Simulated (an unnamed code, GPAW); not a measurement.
# Ca3TiS (model structure): optical spectrum from first principles, part 3 of 3

Aim: the dielectric function of Ca3TiS (model structure), and the optical constants that follow from it. The structure is a model built here, which may or may not match a known phase. It was built so: All O replaced by S and Sn replaced by Ti in the Pm-3m structure of Ca3SnO. The cell is first relaxed with the unnamed code.

GPAW 26.7.0; DFT, PBE, plane-wave PAW (GPAW data sets), scalar-relativistic, RPA, optical limit.

So far. Step 3 (Ground state): There are states at the Fermi level within the smearing, so the occupations stay smeared and the carriers get a Drude term.

**5. Dielectric function, RPA**

Transitions between filled and empty bands, summed over the zone, give the optical response, so mesh, band count and broadening shape it.

The induced potential is part of this response.

This step: DFT, PBE, plane-wave PAW (GPAW data sets), scalar-relativistic, RPA, optical limit (GPAW 26.7.0).

Contents of df.py:

```python
from gpaw.response.df import DielectricFunction

df = DielectricFunction('full.gpw', frequencies={'type': 'nonlinear', 'domega0': 0.03, 'omega2': 8},
                        ecut=50,
                        eta=0.1,
                        nbands=75,
                        rate=0.2,
                        txt='df.txt')
for direction in ['x']:
    df.get_dielectric_function(xc='RPA', direction=direction, filename=f'df_{direction}.csv')
```

Started as:

```sh
OMP_NUM_THREADS=1 python df.py
```

Numbers of over 12 decimals in the logs are rounded to 6 here.

Output:

```text
Using integrator: PointIntegrator
NonLinearFrequencyDescriptor(from 0.000 to 77.231 eV, 516 points)
Nonperiodic BCs:  [False False False]
Using integrator: PointIntegrator
NonLinearFrequencyDescriptor(from 0.000 to 77.231 eV, 516 points)
Nonperiodic BCs:  [False False False]
Using integrator: PointIntegrator

Calculating chi0 body with:
    Ground state adapter containing:
    Number of spins: 1
    Number of kpoints: 216
    Number of irreducible kpoints: 20
    Number of completely occupied states: 21
    Number of partially occupied states: 29

    Linear response parametrization:
    q_c: [0.0, 0.0, 0.0]
    Number of frequency points: 516
    Planewave cutoff: 50.0
    Number of bands: 75
    Number of planewaves: 123
    Broadening (eta): 0.1

Integrating chi0 body.

Symmetries of q_c:
    Direct symmetries (Uq -> q): 48
    Indirect symmetries (TUq -> q): 0
In total 48 allowed symmetries.

20 groups of equivalent kpoints. 90.740741% reduction.

Integral kind: spectral function

Calculating chi0 optical extensions with:
    Ground state adapter containing:
    Number of spins: 1
    Number of kpoints: 216
    Number of irreducible kpoints: 20
    Number of completely occupied states: 21
    Number of partially occupied states: 29

    Linear response parametrization:
    Number of frequency points: 516
    Planewave cutoff: 50.0
    Number of bands: 75
    Number of planewaves: 123
    Broadening (eta): 0.1
Integrating chi0 head and wings.

Symmetries of q_c:
    Direct symmetries (Uq -> q): 48
    Indirect symmetries (TUq -> q): 0
In total 48 allowed symmetries.

20 groups of equivalent kpoints. 90.740741% reduction.

Integral kind: spectral function wings

Calculating drude chi0 with:
    Number of frequency points:516
    Plasma frequency decay rate: 0.2 eV

    Ground state adapter containing:
    Number of spins: 1
    Number of kpoints: 216
    Number of irreducible kpoints: 20
    Number of completely occupied states: 21
    Number of partially occupied states: 29

Symmetries of q_c:
    Direct symmetries (Uq -> q): 48
    Indirect symmetries (TUq -> q): 0
In total 48 allowed symmetries.

20 groups of equivalent kpoints. 90.740741% reduction.

Integral kind: intraband
Plasma frequency:
[[1.83+0.j 0.  +0.j 0.  +0.j]
 [0.  +0.j 1.83+0.j 0.  +0.j]
 [0.  +0.j 0.  +0.j 1.83+0.j]]
```

Numbers from this step:

```
centre of weight of the strongest loss peak in the window : 11.72 eV
```

Sum at mesh points, not converged in k. The Im ε, E ∥ x by photon energy; read off at these points:

photon energy (eV), Im ε, E ∥ x and a bar:
```
     1.00       19.4 #############################
     1.21       19.8 ##############################
     1.50       12.6 ###################
     2.00        4.7 #######
     2.50        4.8 #######
     3.00        4.7 #######
     3.14        5.6 ########
     3.50        3.5 #####
     4.00        4.0 ######
     4.50        4.7 #######
     4.89        4.8 #######
     5.00        4.4 ######
     5.50        2.9 ####
     6.00        1.4 ##
     6.50        1.3 ##
     7.00        1.6 ##
     7.50        2.8 ####
     8.00        1.7 ##
     8.50        2.2 ###
     9.00        1.5 ##
     9.50        1.0 #
    10.00        0.7 #
    10.50        0.9 #
    11.00        0.7 #
    11.50        0.4 
    12.00        0.3 
    12.50        0.3 
    13.00        0.3 
    13.50        0.3 
    14.00        0.2 
    14.50        0.3 
    15.00        0.2 
    15.50        0.2 
    16.00        0.2 
    16.50        0.2 
    17.00        0.2
```

Values under 1 per cm are given as 1; sum at mesh points, not converged in k. Absorption coefficient, E ∥ x against photon energy:

| photon energy (eV) | absorption coefficient, E ∥ x (1/cm) |
| --- | --- |
| 1.010 | 3.1e5 |
| 1.486 | 4.5e5 |
| 1.985 | 4.2e5 |
| 2.508 | 3.4e5 |
| 3.018 | 4.0e5 |
| 3.510 | 4.7e5 |
| 3.980 | 4.7e5 |
| 4.516 | 6.9e5 |
| 4.981 | 8.4e5 |
| 5.515 | 8.1e5 |
| 6.021 | 6.1e5 |
| 6.494 | 4.6e5 |
| 6.985 | 4.8e5 |
| 7.496 | 7.6e5 |
| 8.026 | 7.6e5 |
| 8.516 | 8.3e5 |
| 9.023 | 9.4e5 |
| 9.483 | 8.2e5 |
| 10.026 | 6.1e5 |
| 10.519 | 7.0e5 |
| 11.029 | 6.9e5 |
| 11.479 | 5.0e5 |
| 12.023 | 3.2e5 |
| 12.504 | 2.6e5 |
| 13.000 | 2.2e5 |
| 13.512 | 2.9e5 |
| 14.040 | 1.8e5 |
| 14.493 | 2.4e5 |
| 14.960 | 2.0e5 |
| 15.536 | 2.1e5 |
| 16.031 | 1.8e5 |
| 16.541 | 2.3e5 |
| 16.959 | 2.1e5 |

Sum at mesh points, not converged in k. The loss function −Im 1/ε at q → 0, E ∥ x by energy loss; read off at these points:

| energy loss (eV) | loss function −Im 1/ε at q → 0, E ∥ x |
| --- | --- |
| 1.00 | 0.0514 |
| 1.50 | 0.0700 |
| 2.00 | 0.159 |
| 2.50 | 0.192 |
| 3.00 | 0.190 |
| 3.50 | 0.288 |
| 4.00 | 0.210 |
| 4.50 | 0.214 |
| 5.00 | 0.216 |
| 5.50 | 0.302 |
| 6.00 | 0.608 |
| 6.28 | 0.838 |
| 6.50 | 0.749 |
| 7.00 | 0.473 |
| 7.50 | 0.325 |
| 8.00 | 0.589 |
| 8.50 | 0.425 |
| 9.00 | 0.591 |
| 9.50 | 0.873 |
| 10.00 | 1.37 |
| 10.50 | 1.12 |
| 11.00 | 1.46 |
| 11.50 | 2.43 |
| 12.00 | 2.48 |
| 12.50 | 1.36 |
| 13.00 | 0.685 |
| 13.34 | 0.996 |
| 13.50 | 0.992 |
| 14.00 | 0.475 |
| 14.50 | 0.525 |
| 15.00 | 0.419 |
| 15.50 | 0.439 |
| 16.00 | 0.306 |
| 16.50 | 0.350 |
| 17.00 | 0.316 |

The reflectivity at normal incidence, E ∥ x has structure finer than the step of the table below, so its rows give means over 0.5 eV, whole bins alone (the curve runs from 0.619 to 17.5 eV). Peaks (eV: height): 1.59: 56.8, 3.34: 31.8, 5.66: 38.5, 7.91: 23.4, 9.15: 30.4, 11.03: 25.0.

Sum at mesh points, not converged in k. Table of reflectivity at normal incidence, E ∥ x by photon energy; means over each step:

photon energy (eV), reflectivity at normal incidence, E ∥ x (%) and a bar:
```
      1.0       52.1 ############################
      1.5       55.3 ##############################
      2.0       40.9 ######################
      2.5       24.9 #############
      3.0       26.3 ##############
      3.5       25.4 ##############
      4.0       21.8 ############
      4.5       27.0 ##############
      5.0       32.4 #################
      5.5       35.1 ###################
      6.0       30.0 ################
      6.5       13.4 #######
      7.0        9.6 #####
      7.5       17.2 #########
      8.0       19.9 ###########
      8.5       19.2 ##########
      9.0       28.6 ###############
      9.5       27.8 ###############
     10.0       19.3 ##########
     10.5       16.1 ########
     11.0       20.8 ###########
     11.5       18.1 ##########
     12.0       13.0 #######
     12.5        7.1 ####
     13.0        3.1 #
     13.5        4.0 ##
     14.0        2.1 #
     14.5        1.7 #
     15.0        1.4 
     15.5        1.2 
     16.0        0.7 
     16.5        0.8 
     17.0        0.7
```

Sum at mesh points, not converged in k. The Im ε, E ∥ x by photon energy; read off at these points:

| photon energy (eV) | without local fields | with local fields |
| --- | --- | --- |
| 1.00 | 20.8 | 19.4 |
| 1.50 | 9.99 | 12.6 |
| 2.00 | 4.74 | 4.74 |
| 2.50 | 6.10 | 4.75 |
| 2.62 | 7.28 | 5.14 |
| 3.00 | 5.48 | 4.73 |
| 3.50 | 3.01 | 3.47 |
| 4.00 | 3.96 | 4.04 |
| 4.50 | 4.38 | 4.67 |
| 4.89 | 5.21 | 4.82 |
| 5.00 | 4.58 | 4.41 |
| 5.50 | 3.15 | 2.89 |
| 6.00 | 1.46 | 1.43 |
| 6.50 | 1.66 | 1.25 |
| 7.00 | 2.46 | 1.58 |
| 7.50 | 3.06 | 2.79 |
| 8.00 | 1.77 | 1.69 |
| 8.50 | 2.50 | 2.23 |
| 9.00 | 1.46 | 1.52 |
| 9.50 | 0.942 | 1.01 |
| 10.00 | 0.733 | 0.730 |
| 10.50 | 1.00 | 0.894 |
| 11.00 | 0.566 | 0.652 |
| 11.50 | 0.401 | 0.402 |
| 12.00 | 0.342 | 0.279 |
| 12.50 | 0.460 | 0.252 |
| 13.00 | 0.719 | 0.253 |
| 13.50 | 0.420 | 0.306 |
| 14.00 | 0.429 | 0.194 |
| 14.50 | 0.412 | 0.267 |
| 15.00 | 0.375 | 0.223 |
| 15.50 | 0.213 | 0.230 |
| 16.00 | 0.305 | 0.198 |
| 16.50 | 0.197 | 0.243 |
| 17.00 | 0.177 | 0.233 |

At chosen wavelengths:

| wavelength (nm) | n | k | R (%) | 1/α |
| --- | --- | --- | --- | --- |
| 1550 | 3.58 | 3.051 | 52.7 | 40 nm |
| 1064 | 3.22 | 2.949 | 51.4 | 29 nm |
| 633 | 1.28 | 2.123 | 47.3 | 24 nm |
| 450 | 1.67 | 1.376 | 26.0 | 26 nm |
| 405 | 1.87 | 1.367 | 26.0 | 24 nm |
| 365 | 1.40 | 1.543 | 31.2 | 19 nm |
| 308 | 1.76 | 1.166 | 21.6 | 21 nm |

In reflection the computed colour is pink-red: x = 0.366, y = 0.321, luminous reflectivity 29 %.

**6. Results**

| Quantity | Value |
| --- | --- |
| centre of weight of the strongest loss peak in the window, first axis | 11.7 eV |

**Reading.** At this level (PBE, RPA) Ca3TiS is a metal. The mesh is too coarse to trust the carriers' weight, the reflectivity or the colour to better than tens of per cent. The cell grew by 12.8 % in volume. In reflection the computed colour is pink-red: x = 0.366, y = 0.321, luminous reflectivity 29 %. The carriers' damping of 0.2 eV is typed, not computed; it shapes the response at the lowest energies. The run has no spin polarisation; magnetic order or correlation, untested here, could change the spectrum. The curves end at 17 eV, about where the summed bands run out. The cell grew by 13 % in the relaxation, which can come from the guessed start or, where layers or molecules are weakly bound, from the missing dispersion term; a larger cell lowers ε. In this version of GPAW the matrix elements of the optical limit are incomplete, which can lower ε − 1 by up to a tenth where first-row anions or d states rule, and shift it by more in d metals. GPAW's carrier term has the form −ωp²/(ω + i·rate)², which damps like twice the rate and fails at low energy, so the curves leave the lowest energies out. The sum runs over mesh points 0.19 Å⁻¹ apart with no interpolation, so peaks are partly noise of the mesh, and the Drude plasma energy, a sum over the Fermi surface, isn't converged.

[Machine, clock and banner lines and Python warnings are left out of the logs.]

[Logs are printed without paths, hosts, clocks, repeated set-up lines and the standing remarks that a program may print on its own settings, such as how far it seeks lower states.]

[Hosts, paths, dates, database ids (printed as entryN), source tags and the programs' standing remarks are cut or masked in the printed files.]
